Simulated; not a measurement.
G0W0 rungs for NaTaO3 (Pnma).

```xyz
20
Lattice="5.5212 0.0000 0.0000 0.0000 7.7890 0.0000 0.0000 0.0000 5.4768" Properties=species:S:1:pos:R:3 pbc="T T T"
Na    2.8600    1.9472    0.0126
Na    2.6612    5.8417    5.4642
Na    5.4218    5.8417    2.7510
Na    0.0994    1.9472    2.7258
Ta    0.0000    0.0000    0.0000
Ta    0.0000    3.8945    0.0000
Ta    2.7606    0.0000    2.7384
Ta    2.7606    3.8945    2.7384
O     5.4654    1.9472    5.1394
O     0.0558    5.8417    0.3374
O     2.8164    5.8417    2.4010
O     2.7048    1.9472    3.0758
O     1.5708    0.2415    1.1737
O     3.9504    4.1360    4.3031
O     1.1898    7.5475    3.9121
O     4.3314    3.6530    1.5647
O     3.9504    7.5475    4.3031
O     1.5708    3.6530    1.1737
O     4.3314    0.2415    1.5647
O     1.1898    4.1360    3.9121
```

The cell and positions come from the Crystallography Open Database and are kept as given unless a step says otherwise. Spin-orbit coupling is left out unless a run names it.

Runs so far (start LDA, hard PAW files, 4×2×4 mesh). Times are wall times on 1 × NVIDIA GB200 (shared by 2 runs) with 16 threads of Arm Neoverse V2, shared host, good to a factor of about two.

| bands summed | cutoff (eV) | gap on the mesh (eV) | time |
| --- | --- | --- | --- |
| 811 | 120 | 4.045 | 71 s |
| 1620 | 200 | 4.154 | 2.9 min |

Q: What should the next rung give, with 3027 bands and screening to 310 eV, and where is the limit?

The error falls about as one over the bands when the cutoff rises with them. A line through the two highest rungs given predicts 4.205 eV; the run gave 4.238 eV, a miss of 0.033 eV, so the law fails here: the steps don't follow it yet. The two highest rungs put the limit near 4.335 eV, the pair below near 4.264 eV; neither can be trusted until a further rung is run.

Gaps are over the mesh's points; an edge off the mesh would be missed. Limits: not at the basis limit; no spin-orbit coupling; coarse k mesh.

[Paths, hosts, dates, memory and timing lines, banners, echoed tables and standing remarks are left out of the program output.]

[Logs are printed without paths, hosts, clocks, repeated set-up lines and the standing remarks that a program may print on its own settings, such as how far it seeks lower states.]

[Runs of the session that timed out or met a known fault of the program may be left out.]

[Cells called generated may have been cut or substituted from an entry of the Crystallography Open Database or the Materials Project.]

[Hosts, paths, dates, database ids (printed as entryN), source tags and the programs' standing remarks are cut or masked in the printed files.]
